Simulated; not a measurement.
# The gap of SrZrO3 (P4mm): a ladder of methods and an error budget, part 2 of 3

Wanted: the gap of SrZrO3 (P4mm) by functionals, hybrids and G0W0, carried to the basis limit, with what remains uncertain.

Density functionals, hybrids, G0W0, plane waves, PAW. Known limits of the many-body steps: not at the basis limit; no spin-orbit coupling; coarse k mesh.

So far. Step 4 (HSE06): The gap stands +1.61 eV against LDA. Step 5 (PBE0): The gap stands +2.37 eV against LDA.

In doubt: masses and optical values from hybrid runs of this build are listed as unsure (step 10), which bears on the screening that GW takes from such a start.

### Step 6. Dielectric tensor

The response to a uniform field gives ε∞, a yardstick for the screening that GW builds on its mesh.

This step: dielectric response by perturbation theory, LDA, plane waves, PAW; PAW set soft_1.

Input file input.yaml:

```yaml
crystal:
  lattice:
    - [4.176861, 0.0, 0.0]
    - [0.0, 4.176861, 0.0]
    - [0.0, 0.0, 4.274988]
  atoms:
    - { symbol: Sr, position: [0.5, 0.5, 0.558984] }
    - { symbol: Zr, position: [0.0, 0.0, 0.004599] }
    - { symbol: O, position: [0.0, 0.0, 0.479002] }
    - { symbol: O, position: [0.5, 0.0, 0.950708] }
    - { symbol: O, position: [0.0, 0.5, 0.950708] }
kpoints:
  mp_grid: { grid: [6, 6, 6] }
hamiltonian:
  xc: lda
  pseudopotentials: { kind: paw, paw: { folder: soft_1 }, xc_functional: pbe }
scf:
  occupations: { method: fixed }
dielectric: {}
```

On the command line:

```bash
$ dft run input.yaml --threads 3 --pin off --max-ram 92160MiB --backend cuda --events-out ev --progress --plain --runs-dir out --devices 1 --max-vram 13GiB
```

Numbers of over 12 decimals in the logs are rounded to 6 here.

What it wrote:

```text
GPUs: using 1 of 1 available (devices: 1).
[...]
GPU FFT provider: cuFFT
GPU libraries: cuBLAS 13.8.2, cuFFT 12.4.0, cuSOLVER 12.3.4
Crystal: 5 atoms, lattice volume = 74.582 Å³
Basis set: ecut = 420 eV, 1407 PW (Γ), exchange–correlation on 60×60×60 points (8 copies of the dense FFT grid, shifted against one another)
Bands: 25, of which v1, the nominal top of the filled ones, is band 20 counted from 1 (19 counted from 0)
Symmetry: 8 space group operations
k-points: 80 of 216 (irreducible under 2 space group operations, time reversal used)
[...]
GPU buffer pool allocated for 27000 grid points (all kernels)
[...]
SCF iter   1: F=—  HF=-9197.167559 eV  |F-HF|=—  |Δ(HF+E_count)|=         —  Δρ=5.83e-2  dr2=1.93e0  ethr=3.10e-3  ⟨swp⟩=5.6  Hψ=9664  notcnv=0  defer=170
[...]
SCF iter  11: F=-9196.700468 eV  HF=-9196.700468 eV  |F-HF|=2.36e-11  |Δ(HF+E_count)|=  7.28e-12  Δρ=2.13e-7  dr2=3.54e-11  ethr=1.00e-12  ⟨swp⟩=11.0  Hψ=9417  notcnv=0
SCF 1 converged in 11 iterations: F = -9196.700468 eV  dr2 = 3.54e-11
[...]
the response reads at least the filled bands of the reference SCF and the lowest empty band at each k-point, and that SCF's band table does not vouch for those bands. The notice of the band table in this run's record says why
[...]
DFPT response loops at Γ: preconditioner auto → none (the input reference at scf.mixing.eps_inf says where Resta's filter doesn't serve); β = 0.50; Broyden in place of MSR1
[...]
SCF 1 converged in 4 iterations: F = -9196.700597 eV  dr2 = 1.13e-8
[...]
SCF converged after 11 iterations
Free energy (F): -9196.700468 eV
[...]
Internal energy: -9196.700468 eV  (E = F + TS)
E sigma→0 (E₀):  -9196.700468 eV
Fermi energy:    7.980586 eV
[...]
--- Band table (eV; the first three rows and the last of 80) ---
  k-point 0: bands = [... 16 lower, 6.9692, 7.4430, 7.4430, 7.6127, 11.2035, 11.7890, 11.7890, 12.0404, ... 1 higher]
  k-point 1: bands = [... 16 lower, 6.7406, 6.9714, 7.5053, 7.5053, 11.2761, 12.2318, 12.2318, 12.5593, ... 1 higher]
  k-point 2: bands = [... 16 lower, 6.4291, 6.4429, 7.5502, 7.5502, 11.4365, 13.1671, 13.1671, 13.7480, ... 1 higher]
  k-point 79: bands = [... 16 lower, 4.8691, 7.8388, 7.9694, 7.9694, 14.0866, 14.0866, 14.2663, 14.2988, ... 1 higher]
--- Dielectric response (ions clamped): 3 representative field directions + reference, inside a basis on a mesh of 216 k-points (Σ response iterations 18) ---
  ε∞ (high-frequency dielectric tensor):
        4.564700     0.000000    -0.000000
        0.000000     4.564700     0.000000
       -0.000000     0.000000     4.465896
  Born effective charges Z* (e; rows j = field, columns β = displacement):
    site 0:
         2.56377    0.00000   -0.00000
         0.00000    2.56377    0.00000
         0.00000    0.00000    2.43176
    site 1:
         5.80740    0.00000   -0.00000
         0.00000    5.80740    0.00000
[...]
site 2:
[...]
site 3:
[...]
0.00000    0.00000   -1.74411
    site 4:
        -1.89203    0.00000    0.00000
         0.00000   -4.72910    0.00000
        -0.00000    0.00000   -1.74411
  Z* charge neutrality: 8.808e-3 e pre-enforcement
  solved inside a basis spanned on kpoints, on 6×6×6 k-points, its susceptibility summed on 10×10×10: ε∞ is read to err by 1.4e-2, Z* by 3.3e-2 e (field_mesh: kpoints solves on kpoints); Z* is corrected for what the basis lacks
```

The job ended after 39 s (1 × NVIDIA H100 80GB HBM3 (shared by 6 runs) with 3 threads of AMD EPYC 7R13 (Zen 3), shared host; peak memory 1.5 GiB).

Numbers from this step:

```
stated error of ε∞ : 0.014
```

One over ε∞ averages 0.22, near the quarter of exact exchange in PBE0.

High-frequency dielectric tensor:

```
4.56 0.00 0.00
0.00 4.56 0.00
0.00 0.00 4.47
```

### Step 7. G0W0, 4×4×4 mesh, 97 empty bands, screening to 69 eV, PAW set soft_1 files

Now the one-shot GW correction: screening in the RPA, then the self-energy of the levels asked for. This step takes PAW set soft_1 files.

This step: G0W0 on LDA, plane waves, PAW; PAW set soft_1.

input.yaml, as its differences from that of step 6:

```diff
@@ -12,3 +12,3 @@
 kpoints:
-  mp_grid: { grid: [6, 6, 6] }
+  mp_grid: { grid: [4, 4, 4] }
 hamiltonian:
@@ -18,2 +18,7 @@
   occupations: { method: fixed }
-dielectric: {}
+gw:
+  n_empty_bands: 97
+  ecut_chi: 69
+  qp_bands: [v2, c2]
+  qp_kpoints: band_edges
+  screening: { model: contour_deformation }
```

What it wrote:

```text
GPUs: using 1 of 1 available (devices: 1).
[...]
GPU FFT provider: cuFFT
GPU libraries: cuBLAS 13.8.2, cuFFT 12.4.0, cuSOLVER 12.3.4
Crystal: 5 atoms, lattice volume = 74.582 Å³
Basis set: ecut = 420 eV, 1407 PW (Γ)
Bands: 25, of which v1, the nominal top of the filled ones, is band 20 counted from 1 (19 counted from 0)
Symmetry: 8 space group operations
[...]
k-points: 18 of 64 (time reversal used)
[...]
1    22     12.6859   -11.2853    -4.6021   -17.5311  0.7927    14.3662    14.3296  root
[...]
17    19      7.9710   -25.3463     4.6499   -20.4852  0.7488     7.7592     7.7598  root
    17    20      7.9710   -25.3463     4.6499   -20.4852  0.7488     7.7592     7.7598  root
    17    21     14.0868    -8.1417    -4.3787   -14.0400  0.8135    15.6362    15.6064  root
    17    22     14.0868    -8.1417    -4.3787   -14.0400  0.8135    15.6362    15.6064  root
[key lines of the parts left out:]
SCF converged after 8 iterations
Free energy (F): -9196.697716 eV
Fermi energy:    7.982274 eV
```

Run time: 18 s. Hardware: 1 × NVIDIA H100 80GB HBM3 (shared by 6 runs) with 3 threads; peak memory 1.1 GiB; 22 s of CPU time.

Numbers from this step:

```yaml
bands_summed: 117
rpa_eps_infinity_on_this_mesh_eigenvalues: 4.445, 4.447, 4.447
plane_waves_in_the_screening_matrix: 93
g0w0_gap_on_the_mesh: 4.958 eV
k_of_the_valence_top: 0, -0.5, -0.5
k_of_the_conduction_bottom: 0, 0, 0
starting_gap_on_the_mesh: 3.220 eV
least_direct_g0w0_gap_on_the_computed_points: 5.311 eV
```

The gap on the mesh goes from 3.22 eV to 4.96 eV, a correction of +1.74 eV. Between the two edge states, bare exchange in place of the xc potential would open the gap by 11.02 eV, and correlation takes back 9.28 eV.

### Step 8. G0W0, 4×4×4 mesh, 274 empty bands, screening to 138 eV, PAW set soft_1 files

Another rung: the empty bands reach about as high as the screening cutoff, so the two stay in balance.

input.yaml, as its differences from that of step 7:

```diff
@@ -19,4 +19,4 @@
 gw:
-  n_empty_bands: 97
-  ecut_chi: 69
+  n_empty_bands: 274
+  ecut_chi: 138
   qp_bands: [v2, c2]
```

What it wrote:

```text
GPUs: using 1 of 1 available (devices: 1).
[...]
GPU FFT provider: cuFFT
GPU libraries: cuBLAS 13.8.2, cuFFT 12.4.0, cuSOLVER 12.3.4
Crystal: 5 atoms, lattice volume = 74.582 Å³
Basis set: ecut = 420 eV, 1407 PW (Γ)
Bands: 25, of which v1, the nominal top of the filled ones, is band 20 counted from 1 (19 counted from 0)
Symmetry: 8 space group operations
[...]
k-points: 18 of 64 (time reversal used)
[...]
1    22     12.6859   -11.2853    -4.9221   -17.5311  0.7883    14.0324    14.0095  root
[...]
17    19      7.9710   -25.3463     4.3433   -20.4852  0.7412     7.4495     7.4532  root
    17    20      7.9710   -25.3463     4.3433   -20.4852  0.7412     7.4495     7.4532  root
    17    21     14.0868    -8.1417    -4.6278   -14.0400  0.8105    15.3774    15.3573  root
    17    22     14.0868    -8.1417    -4.6278   -14.0400  0.8105    15.3774    15.3573  root
[key lines of the parts left out:]
SCF converged after 8 iterations
Free energy (F): -9196.697716 eV
Fermi energy:    7.982274 eV
```

Elapsed: 29 s, on 1 × NVIDIA H100 80GB HBM3 (shared by 6 runs) with 3 threads; peak memory 1.4 GiB.

Numbers from this step:

| Item | Value |
| --- | --- |
| bands summed | 294 |
| RPA ε∞ on this mesh (eigenvalues) | 4.396, 4.405, 4.405 |
| plane waves in the screening matrix | 257 |
| G0W0 gap on the mesh | 4.984 eV |
| k of the valence top | 0, -0.5, -0.5 |
| k of the conduction bottom | 0, 0, 0 |
| starting gap on the mesh | 3.220 eV |
| least direct G0W0 gap on the computed points | 5.382 eV |

Against the run with 4×4×4 mesh, 97 empty bands, screening to 69 eV, PAW set soft_1 files, the gap moves by +0.03 eV.

### Step 9. G0W0, 4×4×4 mesh, 590 empty bands, screening to 230 eV, PAW set soft_1 files

input.yaml, as its differences from that of step 8:

```diff
@@ -19,4 +19,4 @@
 gw:
-  n_empty_bands: 274
-  ecut_chi: 138
+  n_empty_bands: 590
+  ecut_chi: 230.0
   qp_bands: [v2, c2]
```

What it wrote:

```text
GPUs: using 1 of 1 available (devices: 1).
[...]
GPU FFT provider: cuFFT
GPU libraries: cuBLAS 13.8.2, cuFFT 12.4.0, cuSOLVER 12.3.4
Crystal: 5 atoms, lattice volume = 74.582 Å³
Basis set: ecut = 420 eV, 1407 PW (Γ)
Bands: 25, of which v1, the nominal top of the filled ones, is band 20 counted from 1 (19 counted from 0)
Symmetry: 8 space group operations
[...]
k-points: 18 of 64 (time reversal used)
[...]
GPU buffer pool allocated for 27000 grid points (all kernels)
[...]
SCF iter   1: F=—  HF=-9197.164175 eV  |F-HF|=—  |Δ(HF+E_count)|=         —  Δρ=5.83e-2  dr2=1.92e0  ethr=3.10e-3  ⟨swp⟩=5.4  Hψ=2167  notcnv=0  defer=35
[...]
SCF iter   8: F=-9196.697716 eV  HF=-9196.697716 eV  |F-HF|=3.91e-9  |Δ(HF+E_count)|=   2.21e-8  Δρ=8.82e-6  dr2=6.86e-8  ethr=2.50e-10  ⟨swp⟩=10.1  Hψ=2582  notcnv=0
SCF 1 converged in 8 iterations: F = -9196.697716 eV  dr2 = 6.86e-8
[...]
G₀W₀ screening: q 1/18
[... further progress lines ...]
SCF converged after 8 iterations
Free energy (F): -9196.697716 eV
[...]
Internal energy: -9196.697716 eV  (E = F + TS)
E sigma→0 (E₀):  -9196.697716 eV
Fermi energy:    7.982274 eV
[...]
--- Band table (eV; the first three rows and the last of 18) ---
  k-point 0: bands = [... 16 lower, 6.9719, 7.4424, 7.4424, 7.6166, 11.2023, 11.7886, 11.7886, 12.0404, ... 1 higher]
  k-point 1: bands = [... 16 lower, 6.5710, 6.5710, 7.5332, 7.5332, 11.3523, 12.6859, 12.6859, 13.1117, ... 1 higher]
  k-point 2: bands = [... 16 lower, 6.3121, 6.3304, 7.5597, 7.5597, 11.5248, 13.7024, 13.7024, 14.4292, ... 1 higher]
  k-point 17: bands = [... 16 lower, 4.8700, 7.8374, 7.9710, 7.9710, 14.0868, 14.0868, 14.2671, 14.2979, ... 1 higher]
[...]
0    19      7.4424   -25.7053     4.0932   -20.8597  0.7449     6.6819     6.6900  root
     0    20      7.6166   -26.4778     4.2642   -21.4309  0.7458     6.8253     6.8339  root
     0    21     11.2023    -9.5170    -5.0324   -15.6753  0.8080    12.3419    12.3282  root
     0    22     11.7886   -10.3540    -4.8752   -16.3463  0.8011    12.9193    12.9057  root
     1    19      7.5332   -26.1569     4.2073   -21.1787  0.7448     6.7539     6.7624  root
     1    20      7.5332   -26.1569     4.2073   -21.1787  0.7448     6.7539     6.7624  root
     1    21     11.3523    -9.7105    -5.1175   -15.9690  0.8056    12.5077    12.4932  root
     1    22     12.6859   -11.2853    -5.0734   -17.5311  0.7868    13.8758    13.8582  root
     2    19      7.5597   -26.3342     4.2368   -21.3200  0.7455     6.7737     6.7823  root
     2    20      7.5597   -26.3342     4.2368   -21.3200  0.7455     6.7737     6.7823  root
     2    21     11.5248    -9.9807    -5.2272   -16.3674  0.8022    12.6999    12.6843  root
     2    22     13.7024   -12.4353    -5.5217   -19.2070  0.7660    14.9784    14.9524  root
     3    19      7.2939   -25.3704     4.0560   -20.5501  0.7444     6.5212     6.5297  root
     3    20      7.5623   -26.4418     4.2671   -21.3858  0.7460     6.7647     6.7734  root
     3    21     11.8036   -10.4479    -4.8935   -16.4629  0.8007    12.9390    12.9251  root
     3    22     12.2733   -10.4720    -4.8605   -16.4736  0.7971    13.4293    13.4144  root
     5    19      7.3627   -26.2136     4.2304   -21.1783  0.7469     6.5485     6.5579  root
     5    20      7.5206   -24.6333     4.1295   -19.7438  0.7367     6.7516     6.7606  root
     5    21     12.5336   -11.4430    -5.2296   -17.8567  0.7845    13.7364    13.7177  root
     5    22     13.7214   -10.7236    -5.5654   -17.5195  0.7800    14.9757    14.9518  root
     6    19      7.2375   -25.4073     4.1013   -20.5307  0.7437     6.4533     6.4623  root
     6    20      7.5013   -26.4557     4.3000   -21.3554  0.7457     6.6919     6.7010  root
     6    21     12.0316   -10.7456    -5.0768   -16.9733  0.7969    13.1979    13.1825  root
     6    22     13.0914   -10.9193    -4.7996   -16.8742  0.7869    14.2636    14.2466  root
[...]
16    19      7.4867   -24.5302     4.1373   -19.6250  0.7367     6.7096     6.7188  root
    16    20      7.8140   -25.3401     4.1553   -20.4654  0.7375     7.0871     7.0947  root
    16    21     13.7624   -11.6296    -5.2624   -18.1125  0.7748    15.0056    14.9829  root
    16    22     13.7624   -11.6296    -5.2624   -18.1125  0.7748    15.0056    14.9829  root
    17    19      7.9710   -25.3463     4.1365   -20.4852  0.7371     7.2389     7.2465  root
    17    20      7.9710   -25.3463     4.1365   -20.4852  0.7371     7.2389     7.2465  root
    17    21     14.0868    -8.1417    -4.7535   -14.0400  0.8094    15.2476    15.2316  root
    17    22     14.0868    -8.1417    -4.7535   -14.0400  0.8094    15.2476    15.2316  root
```

The job ended after 57 s (1 × NVIDIA H100 80GB HBM3 (shared by 6 runs) with 3 threads; peak memory 2.5 GiB).

This step gave:

```yaml
bands_summed: 610
rpa_eps_infinity_on_this_mesh_eigenvalues: 4.379, 4.391, 4.391
plane_waves_in_the_screening_matrix: 603
q_points_in_the_mesh: 64
g0w0_gap_on_the_mesh: 5.071 eV
k_of_the_valence_top: 0, -0.5, -0.5
k_of_the_conduction_bottom: 0, 0, 0
starting_gap_on_the_mesh: 3.220 eV
z_at_the_valence_top: 0.7372
z_at_the_conduction_bottom: 0.8080
least_direct_g0w0_gap_on_the_computed_points: 5.494 eV
```

Against the run with 4×4×4 mesh, 274 empty bands, screening to 138 eV, PAW set soft_1 files, the gap moves by +0.09 eV.

Limits: finite bands, cutoff and mesh; no spin-orbit coupling; coarse k mesh. v1 is the top filled band, c1 the lowest empty one. The levels before and after the correction (eV, zero at the valence-band top of each column):

|  | conduction bottom | valence top |
| --- | --- | --- |
| Kohn-Sham | 3.22 | 0.00 |
| G0W0 | 5.07 | 0.00 |

|  | level | occupation | energy (eV) |
| --- | --- | --- | --- |
| Kohn-Sham | Γ v2 | 2 | -0.540 |
| Kohn-Sham | Γ v1 | 2 | -0.366 |
| Kohn-Sham | Γ c1 | 0 | 3.220 |
| Kohn-Sham | Γ c2 | 0 | 3.806 |
| Kohn-Sham | (0 -0.5 -0.5) v2 | 2 | -0.722 |
| Kohn-Sham | (0 -0.5 -0.5) v1 | 2 | 0.000 |
| Kohn-Sham | (0 -0.5 -0.5) c1 | 0 | 5.531 |
| Kohn-Sham | (0 -0.5 -0.5) c2 | 0 | 5.745 |
| G0W0 | Γ v2 | 2 | -0.567 |
| G0W0 | Γ v1 | 2 | -0.423 |
| G0W0 | Γ c1 | 0 | 5.071 |
| G0W0 | Γ c2 | 0 | 5.649 |
| G0W0 | (0 -0.5 -0.5) v2 | 2 | -0.826 |
| G0W0 | (0 -0.5 -0.5) v1 | 2 | 0.000 |
| G0W0 | (0 -0.5 -0.5) c1 | 0 | 7.489 |
| G0W0 | (0 -0.5 -0.5) c2 | 0 | 7.724 |

The parts of the quasiparticle energy at the two band edges (eV; QP = start + Σx + Σc − Vxc):

| run | edge | start | Σx | Σc | Vxc | Z | QP |
| --- | --- | --- | --- | --- | --- | --- | --- |
| 117 bands | valence top | 7.98 | -25.34 | 4.65 | -20.48 | 0.75 | 7.77 |
| 117 bands | conduction bottom | 11.20 | -9.52 | -4.63 | -15.68 | 0.81 | 12.73 |
| 294 bands | valence top | 7.98 | -25.34 | 4.34 | -20.48 | 0.74 | 7.46 |
| 294 bands | conduction bottom | 11.20 | -9.52 | -4.91 | -15.68 | 0.81 | 12.45 |
| 610 bands | valence top | 7.98 | -25.34 | 4.13 | -20.48 | 0.74 | 7.26 |
| 610 bands | conduction bottom | 11.20 | -9.52 | -5.03 | -15.68 | 0.81 | 12.33 |

### Step 10. G0W0@HSE06, 4×4×4 mesh, 274 empty bands, screening to 138 eV, PAW set soft_1 files

One-shot GW remembers its start. Another functional's orbitals and levels show by how much. Bands and cutoff differ from the step before, so it is read against an earlier run that matches them.

This step: G0W0 on HSE06, plane waves, PAW; PAW set soft_1.

input.yaml, as its differences from that of step 9:

```diff
@@ -14,4 +14,4 @@
 hamiltonian:
-  xc: lda
-  pseudopotentials: { kind: paw, paw: { folder: soft_1 }, xc_functional: pbe }
+  xc: hse06
+  pseudopotentials: { kind: paw, paw: { folder: soft_1 } }
 scf:
@@ -19,4 +19,4 @@
 gw:
-  n_empty_bands: 590
-  ecut_chi: 230.0
+  n_empty_bands: 274
+  ecut_chi: 138
   qp_bands: [v2, c2]
```

What it wrote:

```text
GPUs: using 1 of 1 available (devices: 1).
[...]
GPU FFT provider: cuFFT
GPU libraries: cuBLAS 13.8.2, cuFFT 12.4.0, cuSOLVER 12.3.4
Crystal: 5 atoms, lattice volume = 74.582 Å³
Basis set: ecut = 420 eV, 1407 PW (Γ)
Bands: 25, of which v1, the nominal top of the filled ones, is band 20 counted from 1 (19 counted from 0)
Symmetry: 8 space group operations
[...]
k-points: 18 of 64 (time reversal used)
[...]
1    21     12.3472    -9.4226    -4.6011   -14.6705  0.8361    12.9972    12.9941  root
     1    22     13.7124   -10.7509    -4.5563   -16.0535  0.8227    14.4634    14.4588  root
[...]
17    19      7.3398   -25.4719     3.9816   -21.4599  0.7800     7.3094     7.3094  root
    17    20      7.3398   -25.4719     3.9816   -21.4599  0.7800     7.3094     7.3094  root
    17    21     15.1829    -7.6189    -4.1542   -12.4567  0.8445    15.8700    15.8664  root
    17    22     15.1829    -7.6189    -4.1542   -12.4567  0.8445    15.8700    15.8664  root
[key lines of the parts left out:]
Free energy (F): -9443.683417 eV
Fermi energy:    7.352978 eV
```

It took 58 s on 1 × NVIDIA H100 80GB HBM3 (shared by 6 runs) with 3 threads; peak memory 1.7 GiB; 61 s of CPU time.

Numbers from this step:

* bands summed: 294
* RPA ε∞ on this mesh (eigenvalues): 3.439, 3.442, 3.442
* plane waves in the screening matrix: 257
* G0W0 gap on the mesh: 5.505 eV
* k of the valence top: 0, -0.5, -0.5
* k of the conduction bottom: 0, 0, 0
* starting gap on the mesh: 4.837 eV
* least direct G0W0 gap on the computed points: 5.960 eV

Against the run with 4×4×4 mesh, 274 empty bands, screening to 138 eV, PAW set soft_1 files on LDA, the gap moves by +0.52 eV, while the start moved by +1.62 eV.

(Part 2 of 3 ends here.)

[Paths, hosts, dates, memory and timing lines, banners, echoed tables and standing remarks are left out of the program output.]

[Logs are printed without paths, hosts, clocks, repeated set-up lines and the standing remarks that a program may print on its own settings, such as how far it seeks lower states.]

[Runs of the session that timed out or met a known fault of the program may be left out.]

[Cells called generated may have been cut or substituted from an entry of the Crystallography Open Database or the Materials Project.]

[Hosts, paths, dates, database ids (printed as entryN), source tags and the programs' standing remarks are cut or masked in the printed files.]
